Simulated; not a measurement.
**AlNi: which magnetic order is lowest**

A self-consistent run ends on one state, which hangs on the start. Several orders of AlNi are therefore started and their energies compared.

Main program and level: unnamed code; PBE; plane-wave spin-polarised DFT, collinear, default PAW files, self-consistent single point.

The database entry behind the starting cell differs from later determinations by our own check (about 0.2 % short), so it need not match the best structure at ambient conditions.

### Step 1. Starting point

It takes space group Pm-3m (No. 221, cubic). Conventional cell: a = 2.881 Å, b = 2.881 Å, c = 2.881 Å, α = 90.00°, β = 90.00°, γ = 90.00°. Nearest to Al lie 8 Ni at 2.50 Å. Ni has 8 Al at 2.50 Å nearest. Farther neighbours are not listed.

### Step 2. Order 1, typed as ferro +

A self-consistent run from these starting moments shows which magnetic state they lead to.

All moments start parallel, the simplest order.

input.yaml reads:

```yaml
crystal:
  lattice:
    - [2.881, 0.0, 0.0]
    - [0.0, 2.881, 0.0]
    - [0.0, 0.0, 2.881]
  atoms:
    - { symbol: Al, position: [0.0, 0.0, 0.0] }
    - { symbol: Ni, position: [0.5, 0.5, 0.5], spin: 1.0 }
magnetization:
  spin_polarized: true
kpoints:
  mp_grid: { grid: [16, 16, 16] }
hamiltonian:
  xc: pbe
scf:
  occupations: { method: fermi_dirac, width: 0.15 }
checkpoint:
  write: ground.run
  compress: false
  write_wavefunctions: false
  write_every: 100000
```

Run with:

```sh
dft run input.yaml --threads 2 --pin off --max-ram 5120MiB --backend cpu --events-out ev --progress --plain --runs-dir out
```

Numbers of over 12 decimals in the logs are rounded to 6 here.

Output:

```text
Engine: dft, aarch64-unknown-linux-gnu
Pseudopotentials: kind: paw
Pseudopotential: Al, paw, valence charge 3, recommended cutoff 420 eV (normal), Al.paw
Pseudopotential: Ni, paw, valence charge 18, recommended cutoff 420 eV (normal), Ni.paw
Functional definition: PBE
  parameter kappa = 0.804
  parameter beta = 0.066725
  exchange = pbe_x(kappa = kappa, mu = beta*pi^2/3)
  correlation = pbe_c(beta = beta)
Crystal: 2 atoms, lattice volume = 23.913 Å³
Basis set: ecut = 420 eV, 461 PW (Γ)
Bands: 15, of which v1, the nominal top of the filled ones, is band 11 counted from 1 (10 counted from 0)
Symmetry: 48 space group operations
Space group: Pm-3m (ITA 221), of the structure as read, at distance tolerance 2.9e-5 Å
Magnetic group: BNS 221.92 (UNI 1594), of the structure as read, at distance tolerance 2.9e-5 Å
k-points: 165 of 4096
Non-local potential: Al, projectors of the file, l = 0: 2, l = 1: 2, l = 2: 1
Non-local potential: Ni, projectors of the file, l = 0: 3, l = 1: 2, l = 2: 3, l = 3: 1
PAW form: soft (Blöchl's): semilocal exchange-correlation on the pseudo side does not see the compensation charge
PAW one-centre angular grid: Al, 110 points (default); XC on 64 Gauss nodes
PAW one-centre angular grid: Ni, 590 points (default); XC on 64 Gauss nodes
Initial density: superposition of atomic densities (chi_scale 0.1, normalization cell)
Starting moments: Σ|m| = 1 μB on 1 of 2 sites
Initial wavefunctions: pseudopotential atomic-orbital guess
Functional: x = pbe(κ = 0.804, μ = 0.219515), c = pbe(β = 0.066725)
iter 1 solved again at ethr=2.54e-3 eV; its pass at ethr=3.10e-3 eV (dr2=5.33e-1 eV) is discarded
SCF iter   1: F=—  HF=-6377.287540 eV  |F-HF|=—  |Δ(HF+E_count)|=         —  Δρ=9.60e-2 (↑9.60e-2 ↓5.07e-2)  dr2=5.33e-1  dr2_m=1.11e0  M=0.208 μB ∫|m|=0.261 μB  β_m=0.30  ethr=2.54e-3  ⟨swp⟩=1.0  Hψ=29692  notcnv=0
Mixer restart at iter 1: flushing history
preconditioner: auto → none  [metal: Δε(μ)=0.002 eV  Ē_g=9.202 eV  σ=0.150 eV  W_gap=0.00  n_scr=6 (ndim 8)  ℏωp=27.4 eV  f_vac=0.000  D(μ)=1.26/eV (n_scr^D=18)  sad-step TF]
SCF iter   2: F=—  HF=-6377.258712 eV  |F-HF|=—  |Δ(HF+E_count)|=   2.88e-2  Δρ=7.98e-2 (↑4.34e-2 ↓7.98e-2)  dr2=4.22e-1  dr2_m=7.96e-1  M=0.118 μB ∫|m|=0.157 μB  β_m=0.55  ethr=2.54e-3  ⟨swp⟩=2.2  Hψ=7905  notcnv=0
SCF iter   3: F=—  HF=-6378.261149 eV  |F-HF|=—  |Δ(HF+E_count)|=    1.00e0  Δρ=4.74e-2 (↑4.74e-2 ↓2.21e-2)  dr2=1.11e-1  dr2_m=2.57e-1  M=0.073 μB ∫|m|=0.102 μB  β_m=0.71  ethr=2.01e-3  ⟨swp⟩=2.9  Hψ=11399  notcnv=0  defer=3
SCF iter   4: F=—  HF=-6378.567760 eV  |F-HF|=—  |Δ(HF+E_count)|=   3.07e-1  Δρ=1.02e-2 (↑1.02e-2 ↓5.39e-3)  dr2=3.63e-2  dr2_m=1.79e-3  M=-0.003 μB ∫|m|=0.003 μB  β_m=0.77  ethr=5.29e-4  ⟨swp⟩=2.1  Hψ=8791  notcnv=0  defer=8
SCF iter   5: F=—  HF=-6378.559944 eV  |F-HF|=—  |Δ(HF+E_count)|=   7.82e-3  Δρ=5.45e-3 (↑1.94e-3 ↓5.45e-3)  dr2=8.83e-3  dr2_m=7.03e-4  M=0.003 μB ∫|m|=0.007 μB  β_m=0.77  ethr=1.73e-4  ⟨swp⟩=1.0  Hψ=5201  notcnv=0  defer=8
SCF iter   6: F=—  HF=-6378.560008 eV  |F-HF|=—  |Δ(HF+E_count)|=   6.43e-5  Δρ=1.23e-3 (↑7.55e-4 ↓1.23e-3)  dr2=4.47e-5  dr2_m=2.15e-4  M=0.002 μB ∫|m|=0.003 μB  β_m=0.89  ethr=4.21e-5  ⟨swp⟩=2.2  Hψ=6284  notcnv=0  defer=8
SCF iter   7: F=—  HF=-6378.560046 eV  |F-HF|=—  |Δ(HF+E_count)|=   3.74e-5  Δρ=3.34e-4 (↑1.24e-4 ↓3.34e-4)  dr2=8.07e-6  dr2_m=1.14e-5  M=0.000 μB ∫|m|=0.001 μB  β_m=0.94  ethr=2.13e-7  ⟨swp⟩=2.2  Hψ=6933  notcnv=0  defer=8
SCF iter   8: F=—  HF=-6378.560049 eV  |F-HF|=—  |Δ(HF+E_count)|=   2.78e-6  Δρ=2.46e-5 (↑2.46e-5 ↓1.29e-5)  dr2=2.43e-7  dr2_m=8.64e-9  M=0.000 μB ∫|m|=0.000 μB  β_m=0.97  ethr=3.84e-8  ⟨swp⟩=2.2  Hψ=7128  notcnv=0  defer=8
SCF iter   9: F=—  HF=-6378.560049 eV  |F-HF|=—  |Δ(HF+E_count)|=   5.26e-8  Δρ=7.50e-6 (↑7.50e-6 ↓4.63e-6)  dr2=2.50e-8  dr2_m=4.94e-10  M=0.000 μB ∫|m|=0.000 μB  β_m=0.99  ethr=1.16e-9  ⟨swp⟩=2.3  Hψ=7380  notcnv=0  defer=8
SCF iter  10: F=—  HF=-6378.560049 eV  |F-HF|=—  |Δ(HF+E_count)|=   2.52e-9  Δρ=3.51e-7 (↑3.51e-7 ↓3.24e-7)  dr2=5.34e-11  dr2_m=1.49e-13  M=-0.000 μB ∫|m|=0.000 μB  β_m=0.94  ethr=1.19e-10  ⟨swp⟩=2.1  Hψ=6554  notcnv=0  defer=8
SCF iter  11: F=-6378.560049 eV  HF=-6378.560049 eV  |F-HF|=4.09e-11  |Δ(HF+E_count)|=  7.28e-12  Δρ=2.79e-7 (↑2.52e-7 ↓2.79e-7)  dr2=4.86e-11  dr2_m=6.54e-14  M=-0.000 μB ∫|m|=0.000 μB  ethr=1.00e-12  ⟨swp⟩=1.5  Hψ=12006  notcnv=0
SCF 1 converged in 11 iterations: F = -6378.560049 eV  dr2 = 4.86e-11
  greatest PAW one-centre occupation: 1.001 electrons in one spin orbital (limit 2), on the Ni atom at site 1 (counted from 0), in its partial waves of l = 1
WARN: the starting moments were not kept: the SCF closed with an absolute magnetisation of 2.5e-7 μB, where they sum to 1 μB in size (1 site). That is at most 0.1 of that sum. Measured as dr2_m measures the in/out step, that magnetisation stands 3.6e-14 eV from none, at or under the dr2_threshold of 1.0e-7 eV: it is no larger than a step whose dr2_m would equal this threshold. The system may hold no moment; this SCF  [...]
SCF converged after 11 iterations
Magnetization: -0.0000 μB (10.5000 up, 10.5000 down)
Absolute magnetization: 0.0000 μB (∫|ρ↑−ρ↓|, with the PAW one-centre terms)
Spin contamination: 0.0000 ħ² per cell (⟨S²⟩ above its minimum at these occupations)
Per-site moments (μB) at R_I (Å): [(5.86465100226992e-8, 1.029195), (-1.3779746622509598e-7, 1.029195)]
Free energy (F): -6378.560049 eV
Harris-Foulkes:  -6378.560049 eV  (|F-HF|=4.09e-11)
Internal energy: -6378.496085 eV  (E = F + TS)
E sigma→0 (E₀):  -6378.528067 eV
Entropy (-TS):   -0.063964 eV (-31.982 meV/atom)
Fermi energy:    14.007296 eV
--- Per-component energies (eV) ---
  E_band       = -336.456635
  E_kinetic    = 310.998963
  E_local      = -4446.294281  (includes V_loc(G=0)·N_el)
  E_nonlocal   = 647.616507
  E_hartree    = 1913.326642
  E_xc         = -126.292005
  E_vxc        = -140.647889  (∫ρ·V_xc dr)
  E_paw        = -2100.238023  (= ΣΔE_a)
  E_vpaw       = -534.784322  (= ΣTr[D̂ρ^β])
  E_aug_tail   = 0.000487  (compensation charges beyond the density's cutoff)
  E_ewald      = -2577.614375
  E_smearing   = -0.063964  (= −TS)
  E_closure    = 0.000000  (closes the sum)
  Σ components = -6378.560049   (vs F -6378.560049, Δ=0.00e0)
```

The job ended after 3.6 s (2 threads of Arm Neoverse V2, shared host; peak memory 0.36 GiB).

The site moment vanishes on all atoms.

The run ends non-magnetic by the rule used here (no moment over 0.15 μB; the largest is 0.000).

### Step 3. Run 2 (antiferro q=(1/2,1/2,1/2) +−)

Wavevectors q are in fractions of the reciprocal vectors of the first cell as typed.

Now an order with opposed moments, at the same cutoff and smearing.

The cell is doubled to 4 atoms to hold this order.

input.yaml, the sections that differ from step 2:

```yaml
crystal:
  lattice:
    - [5.762, 0.0, 0.0]
    - [2.881, 2.881, 0.0]
    - [2.881, 0.0, 2.881]
  atoms:
    - { symbol: Al, position: [0.0, 0.0, 0.0] }
    - { symbol: Al, position: [0.5, 0.0, 0.0] }
    - { symbol: Ni, position: [0.75, 0.5, 0.5], spin: 1.0 }
    - { symbol: Ni, position: [0.25, 0.5, 0.5], spin: -1.0 }
kpoints:
  mp_grid: { grid: [8, 16, 16] }
# magnetization, hamiltonian, scf, checkpoint: as in step 2
```

Output:

```text
[...]
Crystal: 4 atoms, lattice volume = 47.826 Å³
Basis set: ecut = 420 eV, 941 PW (Γ)
Bands: 27, of which v1, the nominal top of the filled ones, is band 21 counted from 1 (20 counted from 0)
[... 1 set-up line left out ...]
[...]
k-points: 85 of 2048
[...]
Starting moments: Σ|m| = 2 μB on 2 of 4 sites
Starting magnetic order: antiferromagnet; a translation exchanges its spin sublattices: spin-degenerate at every k-point
[...]
SCF iter   1: F=—  HF=-12754.364911 eV  |F-HF|=—  |Δ(HF+E_count)|=         —  Δρ=8.54e-2 (↑8.54e-2 ↓8.54e-2)  dr2=7.88e-1  dr2_m=2.94e0  M=0.000 μB ∫|m|=0.277 μB  β_m=0.30  ethr=1.86e-3  ⟨swp⟩=1.0  Hψ=12301  notcnv=0
[...]
spin=Collinear: Kerker preconditioning applied to the charge; magnetization (m = ρ↑ − ρ↓) channel mixes plain (no charge-response kernel on spin).
SCF iter   2: F=—  HF=-12754.495750 eV  |F-HF|=—  |Δ(HF+E_count)|=   1.31e-1  Δρ=6.54e-2 (↑6.54e-2 ↓6.54e-2)  dr2=7.79e-1  dr2_m=1.69e0  M=0.000 μB ∫|m|=0.191 μB  β_m=0.58  ethr=1.86e-3  ⟨swp⟩=2.0  Hψ=3509  notcnv=0
[...]
SCF iter  11: F=-12757.120231 eV  HF=-12757.120231 eV  |F-HF|=4.21e-9  |Δ(HF+E_count)|=   1.07e-9  Δρ=1.81e-6 (↑1.81e-6 ↓1.81e-6)  dr2=4.59e-9  dr2_m=4.50e-13  M=0.000 μB ∫|m|=0.000 μB  ethr=8.96e-12  ⟨swp⟩=1.4  Hψ=6118  notcnv=0
SCF 1 converged in 11 iterations: F = -12757.120231 eV  dr2 = 4.59e-9
[...]
SCF converged after 11 iterations
Magnetization: 0.0000 μB (21.0000 up, 21.0000 down)
Absolute magnetization: 0.0000 μB (∫|ρ↑−ρ↓|, with the PAW one-centre terms)
[...]
Per-site moments (μB) at R_I (Å): [(-5.012539287172401e-18, 1.029195), (5.0125392871723975e-18, 1.029195), (-1.756624639615168e-7, 1.029195), (1.7566246396151682e-7, 1.029195)]
Free energy (F): -12757.120231 eV
[...]
Internal energy: -12756.992305 eV  (E = F + TS)
E sigma→0 (E₀):  -12757.056268 eV
Entropy (-TS):   -0.127926 eV (-31.981 meV/atom)
Fermi energy:    14.007321 eV
[...]
--- Band table (eV; the first three rows and the last of 170) ---
  k-point 0 ↑: bands = [... 17 lower, 13.0012, 13.0012, 15.9456, 15.9456, 15.9456, 17.6735, 18.4378, 18.4378, ... 2 higher]
  k-point 1 ↑: bands = [... 17 lower, 12.8784, 13.0001, 15.6211, 15.6211, 15.8944, 17.4337, 18.6731, 18.8411, ... 2 higher]
  k-point 2 ↑: bands = [... 17 lower, 12.5468, 12.9968, 14.9698, 14.9698, 15.7827, 17.1181, 17.2921, 19.6321, ... 2 higher]
  k-point 84 ↓: bands = [... 17 lower, 11.8643, 11.8643, 11.8643, 16.2391, 16.2391, 16.2391, 16.2391, 18.0729, ... 2 higher]
```

Run time: 9.4 s. Hardware: 2 threads; peak memory 0.51 GiB; 18 s of CPU time.

The site moment vanishes on all atoms.

The run ends non-magnetic by the rule used here (no moment over 0.15 μB; the largest is 0.000).

### Step 4. Run 3 (antiferro q=(0,0,1/2) +−)

A self-consistent run from these starting moments shows which magnetic state they lead to.

This order needs a doubled cell of 4 atoms.

This run holds the same structure in another cell (a 5.762 → 2.881 Å, b 4.074 → 2.881 Å, c 4.074 → 5.762 Å, α 60.0 → 90.0°, β 45.0 → 90.0°, γ 45.0 → 90.0°).

input.yaml, the sections that differ from step 3:

```yaml
crystal:
  lattice:
    - [2.881, 0.0, 0.0]
    - [0.0, 2.881, 0.0]
    - [0.0, 0.0, 5.762]
  atoms:
    - { symbol: Al, position: [0.0, 0.0, 0.0] }
    - { symbol: Al, position: [0.0, 0.0, 0.5] }
    - { symbol: Ni, position: [0.5, 0.5, 0.25], spin: 1.0 }
    - { symbol: Ni, position: [0.5, 0.5, 0.75], spin: -1.0 }
kpoints:
  mp_grid: { grid: [16, 16, 8] }
# magnetization, hamiltonian, scf, checkpoint: as in step 3
```

Output:

```text
[...]
Crystal: 4 atoms, lattice volume = 47.826 Å³
Basis set: ecut = 420 eV, 927 PW (Γ)
Bands: 27, of which v1, the nominal top of the filled ones, is band 21 counted from 1 (20 counted from 0)
Symmetry: 16 space group operations
[...]
k-points: 225 of 2048
[...]
Starting moments: Σ|m| = 2 μB on 2 of 4 sites
[...]
k-point 0 ↑: bands = [... 17 lower, 12.4409, 12.4409, 12.5303, 13.3374, 19.4648, 19.4648, 19.4648, 22.0687, ... 2 higher]
  k-point 1 ↑: bands = [... 17 lower, 12.4091, 12.4442, 12.5269, 13.3871, 18.6730, 19.5601, 19.5601, 22.0725, ... 2 higher]
  k-point 2 ↑: bands = [... 17 lower, 12.3214, 12.4539, 12.5171, 13.5741, 17.2920, 19.8389, 19.8389, 22.0838, ... 2 higher]
  k-point 224 ↓: bands = [... 17 lower, 12.9862, 13.6208, 13.6208, 13.6208, 13.6208, 15.5820, 15.5820, 16.7101, ... 2 higher]
[key lines of the parts left out:]
SCF converged after 11 iterations
Magnetization: 0.0000 μB (21.0000 up, 21.0000 down)
Free energy (F): -12757.120097 eV
Fermi energy:    14.007260 eV
```

Elapsed: 23 s, on 2 threads; peak memory 0.78 GiB; 45 s of CPU time.

The site moment vanishes on all atoms.

The run ends non-magnetic by the rule used here (no moment over 0.15 μB; the largest is 0.000).

### Step 5. Start 4: antiferro q=(0,1/2,1/2) +−

The cell is doubled to 4 atoms to hold this order.

This run holds the same structure in another cell (b 2.881 → 5.762 Å, c 5.762 → 4.074 Å, α 90.0 → 45.0°).

input.yaml, the sections that differ from step 4:

```yaml
crystal:
  lattice:
    - [2.881, 0.0, 0.0]
    - [0.0, 5.762, 0.0]
    - [0.0, 2.881, 2.881]
  atoms:
    - { symbol: Al, position: [0.0, 0.0, 0.0] }
    - { symbol: Al, position: [0.0, 0.5, 0.0] }
    - { symbol: Ni, position: [0.5, 0.0, 0.5], spin: 1.0 }
    - { symbol: Ni, position: [0.5, 0.5, 0.5], spin: -1.0 }
kpoints:
  mp_grid: { grid: [16, 8, 16] }
# magnetization, hamiltonian, scf, checkpoint: as in step 4
```

Output:

```text
[...]
Crystal: 4 atoms, lattice volume = 47.826 Å³
Basis set: ecut = 420 eV, 929 PW (Γ)
Bands: 27, of which v1, the nominal top of the filled ones, is band 21 counted from 1 (20 counted from 0)
[... 1 set-up line left out ...]
[...]
k-points: 225 of 2048
[...]
Starting moments: Σ|m| = 2 μB on 2 of 4 sites
[...]
k-point 0 ↑: bands = [... 17 lower, 12.4409, 12.4409, 12.4410, 12.9714, 15.4352, 16.4664, 19.4649, 19.4649, ... 2 higher]
  k-point 1 ↑: bands = [... 17 lower, 12.4092, 12.4092, 12.4443, 13.0360, 15.6807, 16.6288, 18.6731, 19.5602, ... 2 higher]
  k-point 2 ↑: bands = [... 17 lower, 12.3215, 12.3215, 12.4539, 13.1559, 16.3923, 17.0977, 17.2921, 19.8390, ... 2 higher]
  k-point 224 ↓: bands = [... 17 lower, 11.8805, 12.7255, 12.7255, 13.4153, 13.4153, 19.2660, 19.2660, 19.3318, ... 2 higher]
[key lines of the parts left out:]
SCF converged after 11 iterations
Magnetization: 0.0000 μB (21.0000 up, 21.0000 down)
Free energy (F): -12757.120232 eV
Fermi energy:    14.007321 eV
```

Run time: 23 s. Hardware: 2 threads; peak memory 0.78 GiB.

The run ends non-magnetic by the rule used here (no moment over 0.15 μB; the largest is 0.000).

### Step 6. Results

| Property | Result |
| --- | --- |
| lowest state found | non-magnetic |
| starts that kept a moment | 0 of 4 |

In words: None of the 4 starts keeps a moment, so these runs find no magnetism at this level; orders in larger cells may still exist. The runs' energies spread over 0.034 meV an atom.

What this leaves open: Only free energies at a smearing of 0.15 eV are compared; with states at the Fermi level the differences shift at zero width. Only the starts of this study were tried; further patterns, canted and longer-period orders are not in the ranking. The cell is a database entry; whether it is the phase that this substance takes at low temperature was not checked, so the results belong to this structure alone.

[Logs and program files are shortened in this print: banners, set-up blocks, solver, clock and traceback lines can be left out without a mark of their own.]

[Logs are printed without paths, hosts, clocks, repeated set-up lines and the standing remarks that a program may print on its own settings, such as how far it seeks lower states.]

[Hosts, paths, dates, database ids (printed as entryN), source tags and the programs' standing remarks are cut or masked in the printed files.]

[Where a cell is said to come from a database of computed structures, the database is the Materials Project.]
